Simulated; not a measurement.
# Charge state 0 of Li_Mg in MgO (Fm-3m)

Wanted: the geometry of Li_Mg at charge 0 in MgO (Fm-3m), and the states that it brings. We take a cell of 54 host atoms with 1 Mg taken out and 1 Li put in.

Calculated with an electronic-structure code; plane-wave PAW DFT, r2SCAN; relaxation and single points of a defect supercell.

### Step 1. The structure

The cell holds 54 atoms: 26 Mg, 27 O and 1 Li. Its edges and angles: a = 8.925 Å, b = 8.925 Å, c = 8.925 Å, α = 60.0°, β = 60.0°, γ = 60.0°. It derives from MgO (space group Fm-3m). Nearest the centre at fractional (0.667, 0.667, 0.333): Li51 at 0.00 Å, O28 at 2.10 Å, O44 at 2.10 Å, O32 at 2.10 Å, O34 at 2.10 Å, O46 at 2.10 Å, O50 at 2.10 Å, Mg9 at 2.98 Å.

Screening for the image-charge correction: ε∞ = 3.24, ε0 = 10.37, from a response run on this crystal (DFPT, PBEsol) at that run's own cell.

The cell's shortest repeat is 8.9 Å.

Spin is on, and the cell's moment is fixed at 1 μB.

### Step 2. Relaxing the atoms, r2SCAN

Random displacements of about 0.05 Å break the site symmetry at the start, so that the relaxation can reach a distorted minimum if there is one. Forces are taken at one point at (¼, ¼, ¼). The electron count is odd, so at least one spin is unpaired; this run locks the moment at 1 μB.

q0_M1.relax/input.yaml

```yaml
crystal:
  lattice:
    - [0.0, 6.31124291, 6.31124291]
    - [6.31124291, 0.0, 6.31124291]
    - [6.31124291, 6.31124291, 0.0]
  atoms:
    - { symbol: Mg, position: [0.0, 0.0, 0.0] }
    - { symbol: O, position: [0.16666667, 0.16666667, 0.16666667] }
    - { symbol: Mg, position: [0.0, 0.0, 0.33333333] }
    - { symbol: O, position: [0.16666667, 0.16666667, 0.5] }
    - { symbol: Mg, position: [0.0, 0.0, 0.66666667] }
    - { symbol: O, position: [0.16666667, 0.16666667, 0.83333333] }
    - { symbol: Mg, position: [0.0, 0.33333333, 0.0] }
    - { symbol: O, position: [0.16666667, 0.5, 0.16666667] }
    - { symbol: Mg, position: [0.0, 0.33333333, 0.33333333] }
    - { symbol: O, position: [0.16666667, 0.5, 0.5] }
    - { symbol: Mg, position: [0.0, 0.33333333, 0.66666667] }
    - { symbol: O, position: [0.16666667, 0.5, 0.83333333] }
    - { symbol: Mg, position: [0.0, 0.66666667, 0.0] }
    - { symbol: O, position: [0.16666667, 0.83333333, 0.16666667] }
    - { symbol: Mg, position: [0.0, 0.66666667, 0.33333333] }
    - { symbol: O, position: [0.16666667, 0.83333333, 0.5] }
    - { symbol: Mg, position: [0.0, 0.66666667, 0.66666667] }
    - { symbol: O, position: [0.16666667, 0.83333333, 0.83333333] }
    - { symbol: Mg, position: [0.33333333, 0.0, 0.0] }
    - { symbol: O, position: [0.5, 0.16666667, 0.16666667] }
    - { symbol: Mg, position: [0.33333333, 0.0, 0.33333333] }
    - { symbol: O, position: [0.5, 0.16666667, 0.5] }
    - { symbol: Mg, position: [0.33333333, 0.0, 0.66666667] }
    - { symbol: O, position: [0.5, 0.16666667, 0.83333333] }
    - { symbol: Mg, position: [0.33333333, 0.33333333, 0.0] }
    - { symbol: O, position: [0.5, 0.5, 0.16666667] }
    - { symbol: Mg, position: [0.33333333, 0.33333333, 0.33333333] }
    - { symbol: O, position: [0.5, 0.5, 0.5] }
    - { symbol: Mg, position: [0.33333333, 0.33333333, 0.66666667] }
    - { symbol: O, position: [0.5, 0.5, 0.83333333] }
    - { symbol: Mg, position: [0.33333333, 0.66666667, 0.0] }
    - { symbol: O, position: [0.5, 0.83333333, 0.16666667] }
    - { symbol: Mg, position: [0.33333333, 0.66666667, 0.33333333] }
    - { symbol: O, position: [0.5, 0.83333333, 0.5] }
    - { symbol: Mg, position: [0.33333333, 0.66666667, 0.66666667] }
    - { symbol: O, position: [0.5, 0.83333333, 0.83333333] }
    - { symbol: Mg, position: [0.66666667, 0.0, 0.0] }
    - { symbol: O, position: [0.83333333, 0.16666667, 0.16666667] }
    - { symbol: Mg, position: [0.66666667, 0.0, 0.33333333] }
    - { symbol: O, position: [0.83333333, 0.16666667, 0.5] }
    - { symbol: Mg, position: [0.66666667, 0.0, 0.66666667] }
    - { symbol: O, position: [0.83333333, 0.16666667, 0.83333333] }
    - { symbol: Mg, position: [0.66666667, 0.33333333, 0.0] }
    - { symbol: O, position: [0.83333333, 0.5, 0.16666667] }
    - { symbol: Mg, position: [0.66666667, 0.33333333, 0.33333333] }
    - { symbol: O, position: [0.83333333, 0.5, 0.5] }
    - { symbol: Mg, position: [0.66666667, 0.33333333, 0.66666667] }
    - { symbol: O, position: [0.83333333, 0.5, 0.83333333] }
    - { symbol: Mg, position: [0.66666667, 0.66666667, 0.0] }
    - { symbol: O, position: [0.83333333, 0.83333333, 0.16666667] }
    - { symbol: Li, position: [0.66666667, 0.66666667, 0.33333333] }
    - { symbol: O, position: [0.83333333, 0.83333333, 0.5] }
    - { symbol: Mg, position: [0.66666667, 0.66666667, 0.66666667] }
    - { symbol: O, position: [0.83333333, 0.83333333, 0.83333333] }
  host:
    repeats: [3, 3, 3]
    atoms:
      - { symbol: Mg, position: [0.0, 0.0, 0.0] }
      - { symbol: O, position: [0.5, 0.5, 0.5] }
basis:
  ecutwfc: 500
  xc_grid: 2
hamiltonian:
  xc: r2scan
  pseudopotentials: { kind: paw, paw: { folder: soft_1 } }
kpoints:
  mp_grid: { grid: [1, 1, 1], shift: [0.25, 0.25, 0.25] }
magnetization:
  spin_polarized: true
  initial_magnetization: 1
  spin_locking: { lock_magnetization: hard }
scf:
  occupations: { method: fixed }
  max_iter: 100
output:
  forces: true
  charged_corrections:
    epsilon: 3.24
    static_epsilon: 10.37
    defect_position: [0.666667, 0.666667, 0.333333]
relax:
  f_tol: 0.02
  max_steps: 80
  random_displacement: { amplitude: 0.05, seed: 3692 }
checkpoint:
  write: "../q0_M1.relax.run"
  compress: false
  write_wavefunctions: true
  write_every: 100000
```

Started as:

```bash
$ dft run input.yaml --threads 4 --pin off --max-ram 7536MiB --backend cpu --events-out ev --progress --plain --runs-dir out
```

Numbers of over 12 decimals in the logs are rounded to 6 here.

The program printed:

```text
[... repeated set-up lines and file paths are left out, and long positions are rounded to six places ...]
Warning: This run holds its total moment fixed (magnetization.spin_locking.lock_magnetization: hard) and mixes its density by anderson or broyden (scf.mixing.algorithm, typed or taken by auto). [...]
Engine: dft, x86_64-unknown-linux-gnu
Pseudopotentials: kind: paw
Pseudopotential: Mg, paw, valence charge 10, recommended cutoff 500 eV (meta_gga), soft_1/Mg.paw
Pseudopotential: O, paw, valence charge 6, recommended cutoff 500 eV (meta_gga), soft_1/O.paw
Pseudopotential: Li, paw, valence charge 3, recommended cutoff 500 eV (meta_gga), soft_1/Li.paw
Functional definition: r2SCAN
  parameter k0 = 0.174
  parameter k1 = 0.065
  parameter a1 = 4.9479
  exchange = r2scan_x(k0 = k0, k1 = k1, a1 = a1)
  correlation = r2scan_c
Crystal: 54 atoms, lattice volume = 502.776 Å³
Basis set: ecut = 500 eV, 12675 PW (Γ), exchange–correlation on 144×144×144 points (8 copies of the dense FFT grid, shifted against one another)
Bands: 267, of which v1, the nominal top of the filled ones, is band 213 counted from 1 (212 counted from 0)
Symmetry: 1 space group operations
k-points: 1
Non-local potential: Mg, projectors of the file, l = 0: 3, l = 1: 2, l = 2: 1
Non-local potential: O, projectors of the file, l = 0: 2, l = 1: 2, l = 2: 1
Non-local potential: Li, projectors of the file, l = 0: 3, l = 1: 2, l = 2: 1
PAW form: soft (Blöchl's): semilocal exchange-correlation on the pseudo side does not see the compensation charge
PAW frozen core: Mg, regenerated for the run's functional (the file was generated under x = pbe(κ = 0.804, μ = 0.219515), c = pbe(β = 0.066725))
PAW frozen core: O, regenerated for the run's functional (the file was generated under x = pbe(κ = 0.804, μ = 0.219515), c = pbe(β = 0.066725))
PAW one-centre angular grid: Mg, 302 points (default); XC on 224 Gauss nodes
PAW one-centre angular grid: O, 302 points (default); XC on 160 Gauss nodes
PAW one-centre angular grid: Li, 302 points (default); XC on 295 of its mesh's 2161 points in the sphere
Initial density: superposition of atomic densities (chi_scale 0.1, normalization cell, long waves kept (reshape's long-wave potential 0.18 eV rms))
Starting moments: Σ|m| = 1 μB on 54 of 54 sites
Initial wavefunctions: pseudopotential atomic-orbital guess
Functional: x = r2scan, c = r2scan; τ floored in thin density (d = 2e-4 eV/Å³)
SCF iter   1: F=—  HF=-65716.441892 eV  |F-HF|=—  |Δ(HF+E_count)|=         —  Δρ=4.29e-2 (↑3.82e-2 ↓4.29e-2)  dr2=1.74e1  dr2_τ=4.62e-1  dr2_m=1.93e-1  M=1.000 μB ∫|m|=1.047 μB  β_m=1.20  ethr=3.10e-3  ⟨swp⟩=6.0  Hψ=1528  notcnv=0  defer=104
preconditioner: auto → Resta (q_TF=auto, 2.653 Å⁻¹)  ε∞=3.0  [insulator: Δε(μ)=0.056 eV  Ē_g=17.037 eV  n_scr=168 (ndim 8)  ℏωp=24.3 eV  f_vac=0.000  ε∞_Penn≈3.0]
spin=Collinear: Resta preconditioning applied to the charge; magnetization (m = ρ↑ − ρ↓) channel mixes plain (no charge-response kernel on spin).
SCF iter   2: F=—  HF=-65722.371985 eV  |F-HF|=—  |Δ(HF+E_count)|=    5.93e0  Δρ=2.83e-2 (↑2.83e-2 ↓2.78e-2)  dr2=8.80e0  dr2_τ=8.88e-2  dr2_m=4.09e-2  M=1.000 μB ∫|m|=1.162 μB  β_m=1.20  ethr=3.10e-3  ⟨swp⟩=3.0  Hψ=997  notcnv=0  defer=105  κ⁻¹=1.0e0(r=1)
SCF iter   3: F=—  HF=-65725.867828 eV  |F-HF|=—  |Δ(HF+E_count)|=    3.50e0  Δρ=1.54e-2 (↑1.28e-2 ↓1.54e-2)  dr2=2.94e0  dr2_τ=3.60e-2  dr2_m=3.92e-2  M=1.000 μB ∫|m|=1.219 μB  β_m=1.20  ethr=2.07e-3  ⟨swp⟩=2.0  Hψ=818  notcnv=0  defer=102  κ⁻¹=1.4e-1(r=2)
SCF iter   4: F=—  HF=-65727.068519 eV  |F-HF|=—  |Δ(HF+E_count)|=    1.20e0  Δρ=1.91e-2 (↑7.46e-3 ↓1.91e-2)  dr2=2.06e0  dr2_τ=7.32e-2  dr2_m=4.99e-1  M=1.000 μB ∫|m|=1.270 μB  β_m=1.20  ethr=6.91e-4  ⟨swp⟩=2.5  Hψ=864  notcnv=0  defer=105  κ⁻¹=1.0e-1(r=3)
SCF iter   5: F=—  HF=-65727.546979 eV  |F-HF|=—  |Δ(HF+E_count)|=   4.78e-1  Δρ=1.14e-2 (↑4.02e-3 ↓1.14e-2)  dr2=9.76e-1  dr2_τ=1.94e-2  dr2_m=1.25e-1  M=1.000 μB ∫|m|=1.223 μB  β_m=1.20  ethr=4.86e-4  ⟨swp⟩=2.0  Hψ=630  notcnv=0  defer=105  κ⁻¹=1.7e-2(r=4)
SCF iter   6: F=—  HF=-65727.559383 eV  |F-HF|=—  |Δ(HF+E_count)|=   1.24e-2  Δρ=4.56e-3 (↑2.65e-3 ↓4.56e-3)  dr2=1.46e-1  dr2_τ=2.64e-3  dr2_m=1.52e-2  M=1.000 μB ∫|m|=1.175 μB  β_m=1.20  ethr=2.30e-4  ⟨swp⟩=2.0  Hψ=602  notcnv=0  defer=105  κ⁻¹=4.8e-3(r=5)
SCF iter   7: F=—  HF=-65727.570548 eV  |F-HF|=—  |Δ(HF+E_count)|=   1.12e-2  Δρ=1.85e-3 (↑1.78e-3 ↓1.85e-3)  dr2=3.30e-2  dr2_τ=5.33e-4  dr2_m=4.87e-4  M=1.000 μB ∫|m|=1.171 μB  β_m=1.20  ethr=3.43e-5  ⟨swp⟩=2.0  Hψ=532  notcnv=0  defer=105  κ⁻¹=1.8e-3(r=6)
SCF iter   8: F=—  HF=-65727.586235 eV  |F-HF|=—  |Δ(HF+E_count)|=   1.57e-2  Δρ=1.25e-3 (↑6.27e-4 ↓1.25e-3)  dr2=9.59e-3  dr2_τ=3.08e-4  dr2_m=1.57e-3  M=1.000 μB ∫|m|=1.174 μB  β_m=1.20  ethr=7.76e-6  ⟨swp⟩=2.0  Hψ=870  notcnv=0  defer=105  κ⁻¹=4.1e-4(r=7)
SCF iter   9: F=—  HF=-65727.587942 eV  |F-HF|=—  |Δ(HF+E_count)|=   1.71e-3  Δρ=6.17e-4 (↑4.26e-4 ↓6.17e-4)  dr2=2.86e-3  dr2_τ=6.48e-5  dr2_m=2.79e-4  M=1.000 μB ∫|m|=1.173 μB  β_m=1.20  ethr=2.26e-6  ⟨swp⟩=2.0  Hψ=726  notcnv=0  defer=105  κ⁻¹=1.7e-4(r=8)
SCF iter  10: F=—  HF=-65727.589949 eV  |F-HF|=—  |Δ(HF+E_count)|=   2.01e-3  Δρ=5.02e-4 (↑1.91e-4 ↓5.02e-4)  dr2=1.92e-3  dr2_τ=3.37e-5  dr2_m=2.42e-4  M=1.000 μB ∫|m|=1.173 μB  β_m=1.20  ethr=6.72e-7  ⟨swp⟩=2.0  Hψ=630  notcnv=0  defer=105  κ⁻¹=2.7e-5(r=8)
SCF iter  11: F=—  HF=-65727.590323 eV  |F-HF|=—  |Δ(HF+E_count)|=   3.74e-4  Δρ=1.50e-4 (↑1.35e-4 ↓1.50e-4)  dr2=1.77e-4  dr2_τ=6.24e-6  dr2_m=1.02e-5  M=1.000 μB ∫|m|=1.172 μB  β_m=1.20  ethr=4.52e-7  ⟨swp⟩=2.0  Hψ=529  notcnv=0  defer=105  κ⁻¹=2.7e-5(r=8)
SCF iter  12: F=—  HF=-65727.590638 eV  |F-HF|=—  |Δ(HF+E_count)|=   3.15e-4  Δρ=1.40e-4 (↑8.01e-5 ↓1.40e-4)  dr2=1.46e-4  dr2_τ=3.14e-6  dr2_m=1.55e-5  M=1.000 μB ∫|m|=1.172 μB  β_m=1.20  ethr=4.16e-8  ⟨swp⟩=2.0  Hψ=623  notcnv=0  defer=105  κ⁻¹=1.1e-5(r=8)
SCF iter  13: F=—  HF=-65727.590686 eV  |F-HF|=—  |Δ(HF+E_count)|=   4.84e-5  Δρ=7.54e-5 (↑6.02e-5 ↓7.54e-5)  dr2=3.66e-5  dr2_τ=1.34e-6  dr2_m=3.01e-6  M=1.000 μB ∫|m|=1.172 μB  β_m=1.20  ethr=3.43e-8  ⟨swp⟩=2.0  Hψ=535  notcnv=0  defer=105  κ⁻¹=1.3e-5(r=8)
SCF iter  14: F=—  HF=-65727.590742 eV  |F-HF|=—  |Δ(HF+E_count)|=   5.57e-5  Δρ=2.68e-5 (↑2.04e-5 ↓2.68e-5)  dr2=5.82e-6  dr2_τ=1.17e-7  dr2_m=3.18e-7  M=1.000 μB ∫|m|=1.172 μB  β_m=1.20  ethr=2.35e-9  ⟨swp⟩=2.0  Hψ=1519  notcnv=0  κ⁻¹=3.1e-5(r=8)
SCF iter  15: F=—  HF=-65727.590744 eV  |F-HF|=—  |Δ(HF+E_count)|=   1.79e-6  Δρ=2.20e-5 (↑1.31e-5 ↓2.20e-5)  dr2=3.79e-6  dr2_τ=6.49e-8  dr2_m=3.32e-7  M=1.000 μB ∫|m|=1.172 μB  β_m=1.20  ethr=1.37e-9  ⟨swp⟩=3.0  Hψ=1020  notcnv=0  κ⁻¹=1.4e-5(r=8)
[...]
SCF iter   6: F=—  HF=-65728.635765 eV  |F-HF|=—  |Δ(HF+E_count)|=   4.07e-6  Δρ=4.40e-5 (↑2.76e-5 ↓4.40e-5)  dr2=1.00e-5  dr2_τ=8.01e-8  dr2_m=4.66e-7  M=1.000 μB ∫|m|=1.183 μB  β_m=1.20  ethr=3.29e-9  ⟨swp⟩=2.0  Hψ=608  notcnv=0  defer=93  κ⁻¹=1.8e-3(r=5)
SCF iter   7: F=—  HF=-65728.635766 eV  |F-HF|=—  |Δ(HF+E_count)|=   1.01e-6  Δρ=3.78e-5 (↑2.47e-5 ↓3.78e-5)  dr2=6.97e-6  dr2_τ=4.09e-8  dr2_m=2.43e-7  M=1.000 μB ∫|m|=1.183 μB  β_m=1.20  ethr=2.35e-9  ⟨swp⟩=1.5  Hψ=530  notcnv=0  defer=93  κ⁻¹=9.1e-4(r=6)
SCF iter   8: F=—  HF=-65728.635769 eV  |F-HF|=—  |Δ(HF+E_count)|=   2.91e-6  Δρ=2.87e-5 (↑1.45e-5 ↓2.87e-5)  dr2=4.41e-6  dr2_τ=4.05e-8  dr2_m=3.32e-7  M=1.000 μB ∫|m|=1.183 μB  β_m=1.20  ethr=1.64e-9  ⟨swp⟩=2.0  Hψ=628  notcnv=0  defer=93  κ⁻¹=2.1e-4(r=7)
SCF iter   9: F=—  HF=-65728.635770 eV  |F-HF|=—  |Δ(HF+E_count)|=   1.12e-6  Δρ=1.88e-5 (↑9.43e-6 ↓1.88e-5)  dr2=1.79e-6  dr2_τ=1.71e-8  dr2_m=1.53e-7  M=1.000 μB ∫|m|=1.184 μB  β_m=1.20  ethr=1.04e-9  ⟨swp⟩=2.0  Hψ=628  notcnv=0  defer=93  κ⁻¹=1.5e-4(r=8)
SCF iter  10: F=—  HF=-65728.635771 eV  |F-HF|=—  |Δ(HF+E_count)|=   7.60e-7  Δρ=1.07e-5 (↑7.56e-6 ↓1.07e-5)  dr2=6.75e-7  dr2_τ=5.70e-9  dr2_m=3.49e-8  M=1.000 μB ∫|m|=1.184 μB  β_m=1.20  ethr=4.22e-10  ⟨swp⟩=2.5  Hψ=641  notcnv=0  defer=93  κ⁻¹=5.7e-4(r=8)
SCF iter  11: F=—  HF=-65728.635772 eV  |F-HF|=—  |Δ(HF+E_count)|=   3.52e-7  Δρ=6.63e-6 (↑5.20e-6 ↓6.63e-6)  dr2=2.80e-7  dr2_τ=3.33e-9  dr2_m=7.80e-9  M=1.000 μB ∫|m|=1.184 μB  β_m=1.20  ethr=1.59e-10  ⟨swp⟩=2.5  Hψ=648  notcnv=0  defer=93  κ⁻¹=1.0e-3(r=8)
SCF iter  12: F=—  HF=-65728.635772 eV  |F-HF|=—  |Δ(HF+E_count)|=   1.81e-7  Δρ=2.72e-6 (↑2.72e-6 ↓2.32e-6)  dr2=5.66e-8  dr2_τ=9.48e-10  dr2_m=1.29e-9  M=1.000 μB ∫|m|=1.184 μB  β_m=1.20  ethr=2.35e-11  ⟨swp⟩=2.0  Hψ=1678  notcnv=0  κ⁻¹=1.3e-3(r=8)
SCF iter  13: F=—  HF=-65728.635772 eV  |F-HF|=—  |Δ(HF+E_count)|=   2.57e-8  Δρ=9.97e-7 (↑8.71e-7 ↓9.97e-7)  dr2=7.97e-9  dr2_τ=2.55e-10  dr2_m=1.02e-9  M=1.000 μB ∫|m|=1.184 μB  β_m=1.20  ethr=1.33e-11  ⟨swp⟩=3.0  Hψ=1182  notcnv=0  κ⁻¹=1.0e-3(r=8)
SCF iter  14: F=-65728.635772 eV  HF=-65728.635772 eV  |F-HF|=2.40e-9  |Δ(HF+E_count)|=   7.35e-9  Δρ=5.92e-7 (↑4.54e-7 ↓5.92e-7)  dr2=2.78e-9  dr2_τ=5.87e-11  dr2_m=2.03e-10  M=1.000 μB ∫|m|=1.184 μB  ethr=1.88e-12  ⟨swp⟩=2.5  Hψ=1058  notcnv=0
SCF 5 converged in 14 iterations: F = -65728.635772 eV  dr2 = 2.78e-9
relax step   5: F+E_penalty+E_count = -65728.63577181 eV  Δ(F+E_penalty+E_count) = -1.282e-3 eV  max|allowed force component| = 7.195e-3 eV/Å  Δτ_max = 0.0044 Å  (14 SCF iters, accepted)
NSCF: frozen V_eff on 1 k-points
the band table was solved once a step of the walk had ended and its energy, with any forces and stress, was formed, with the checks that follow a solve (2227 applications of the Hamiltonian). They found nothing against the state; [...]
iter 1 solved again at ethr=1.00e-12 eV; its pass at ethr=3.10e-3 eV (dr2=2.79e-9 eV) is discarded
SCF iter   1: F=—  HF=-65728.635772 eV  |F-HF|=—  |Δ(HF+E_count)|=         —  Δρ=5.95e-7 (↑4.54e-7 ↓5.95e-7)  dr2=2.77e-9  dr2_τ=5.84e-11  dr2_m=2.10e-10  M=1.000 μB ∫|m|=1.184 μB  β_m=1.20  ethr=1.00e-12  ⟨swp⟩=3.0  Hψ=2070  notcnv=0
SCF iter   2: F=-65728.635772 eV  HF=-65728.635772 eV  |F-HF|=1.53e-9  |Δ(HF+E_count)|=   1.56e-9  Δρ=5.37e-7 (↑3.48e-7 ↓5.37e-7)  dr2=1.73e-9  dr2_τ=3.09e-11  dr2_m=1.33e-10  M=1.000 μB ∫|m|=1.184 μB  ethr=1.00e-12  ⟨swp⟩=2.0  Hψ=955  notcnv=0
SCF 6 converged in 2 iterations: F = -65728.635772 eV  dr2 = 1.73e-9
NSCF: frozen V_eff on 1 k-points
the band table was solved once a step of the walk had ended and its energy, with any forces and stress, was formed, with the checks that follow a solve (1563 applications of the Hamiltonian). They found nothing against the state; [...]
SCF converged after 2 iterations
Stability not checked: this state was not tested for a lower state beside it, because the mixer in use, unlike msr1, does not test its closes by its own steps (another_mixer; see scf.mixing.algorithm and scf.lower_state_search)
Magnetization: 1.0000 μB (213.0000 up, 212.0000 down)
Absolute magnetization: 1.1833 μB (∫|ρ↑−ρ↓|, with the PAW one-centre terms)
Spin contamination: 0.0011 ħ² per cell (⟨S²⟩ above its minimum at these occupations)
Per-site moments (μB) at R_I (Å): [(-0.000253111, 0.847175), (0.038654, 0.866705), (-0.000367022, 0.866469), [... 51 left out ...]
Free energy (F): -65728.635772 eV
Harris-Foulkes:  -65728.635772 eV  (|F-HF|=1.53e-9)
Internal energy: -65728.635772 eV  (E = F + TS)
E sigma→0 (E₀):  -65728.635772 eV
Fermi energy:    7.480201 (↑ 7.441548, ↓ 7.480201) eV
--- Per-component energies (eV) ---
  E_band       = -8286.299423
  E_kinetic    = 6542.923323
  E_local      = -44973.675901  (includes V_loc(G=0)·N_el)
  E_nonlocal   = 6446.441708
  E_hartree    = 15005.429600
  E_xc         = -2645.073981
  E_vxc        = -3810.636448  (∫ρ·V_xc dr)
  E_paw        = -12388.560953  (= ΣΔE_a)
  E_vpaw       = -2746.053367  (= ΣTr[D̂ρ^β])
  E_aug_tail   = 0.007989  (compensation charges beyond the density's cutoff)
  E_vtau       = 243.834242  (kinetic-family band-sum trace: ∫τ·v_τ [+ j·A + Jᵃ·Aᵃ] dr)
  E_ewald      = -33714.583737
  E_core_change = -1.543820  (= ΣΔE_core)
  E_smearing   = -0.000000  (= −TS)
  E_closure    = 0.000000  (closes the sum)
  Σ components = -65728.635772   (vs F -65728.635772, Δ=0.00e0)
--- Forces (eV/Å), atoms counted from 1 ---
  atom   1  Mg     0.00510660    -0.00358854    -0.00238331
  atom   2  O      0.00268478     0.00026065    -0.00208157
  [... 25 atoms left out ...]
  atom  28  O     -0.00150580    -0.00054797    -0.00317071
  [... 3 atoms left out ...]
  atom  32  O      0.00053085    -0.00486059    -0.00070468
  [... 1 atom left out ...]
  atom  34  O     -0.00211074     0.00003413     0.00104880
  atom  35  Mg    -0.00249767     0.00047151    -0.00210753
  [... 8 atoms left out ...]
  atom  44  O      0.00193673    -0.00098455    -0.00095167
  [... 1 atom left out ...]
  atom  46  O     -0.00061800     0.00362348    -0.00125636
  atom  47  Mg    -0.00012235    -0.00345055     0.00350333
  [... 2 atoms left out ...]
  atom  50  O     -0.00074336    -0.00196712     0.00002237
  atom  51  Li    -0.00248076     0.00311811     0.00282733
  [... 1 atom left out ...]
  atom  53  Mg    -0.00185510     0.00049403    -0.00122535
  [... 1 atom left out ...]
  max |Σ_I F_I| component: 5.00e-3 eV/Å
--- Band table (eV) ---
  k-point 0 ↑: bands = ["-67.5208", "-67.5207", "-67.5186", "-67.5178", [... 259 left out ...] "20.9860", "21.2048", "21.2395", "21.2436"]
  k-point 0 ↓: bands = ["-67.5212", "-67.5210", "-67.5189", "-67.5182", [... 259 left out ...] "21.0254", "21.2240", "21.2496", "21.2830"]
--- Relaxed structure (5 steps of the walk, 5 accepted, 0 SCFs on fresh bases) ---
  F+E_penalty+E_count = -65728.63577181 eV   max|allowed force component| = 7.195e-3 eV/Å
  atoms:
    - { symbol: Mg, position: [-0.000434, 0.000366, 0.000427] }
    - { symbol: O, position: [0.166599, 0.166622, 0.167001] }
    [... 25 atoms left out ...]
    - { symbol: O, position: [0.495966, 0.495950, 0.504141] }
    [... 3 atoms left out ...]
    - { symbol: O, position: [0.496086, 0.837054, 0.162999] }
    [... 1 atom left out ...]
    - { symbol: O, position: [0.495876, 0.837359, 0.504320] }
    - { symbol: Mg, position: [0.337246, 0.666544, 0.663067] }
    [... 8 atoms left out ...]
    - { symbol: O, position: [0.837312, 0.495809, 0.162773] }
    [... 1 atom left out ...]
    - { symbol: O, position: [0.837114, 0.496104, 0.504134] }
    - { symbol: Mg, position: [0.666622, 0.336671, 0.663380] }
    [... 2 atoms left out ...]
    - { symbol: O, position: [0.837236, 0.837284, 0.162948] }
    - { symbol: Li, position: [0.666295, 0.666708, 0.333638] }
    [... 1 atom left out ...]
    - { symbol: Mg, position: [0.666608, 0.666683, 0.663531] }
    [... 1 atom left out ...]
```

The job ended after 2.9 min (4 threads of Intel Xeon Platinum 8259CL at 2.50GHz (Skylake/Cascade Lake), shared host; peak memory 2.5 GiB).

(Part 1 of 2 ends here.)

[Logs are printed without paths, hosts, clocks, repeated set-up lines and the standing remarks that a program may print on its own settings, such as how far it seeks lower states.]

[Hosts, paths, dates, database ids (printed as entryN), source tags and the programs' standing remarks are cut or masked in the printed files.]

[A defect's name tells the site on which it was built; relaxed atoms can leave that site.]

[For some hosts the program warned that the k-mesh of the response run may be too coarse for force constants and the static dielectric constant; such warnings are not shown here.]
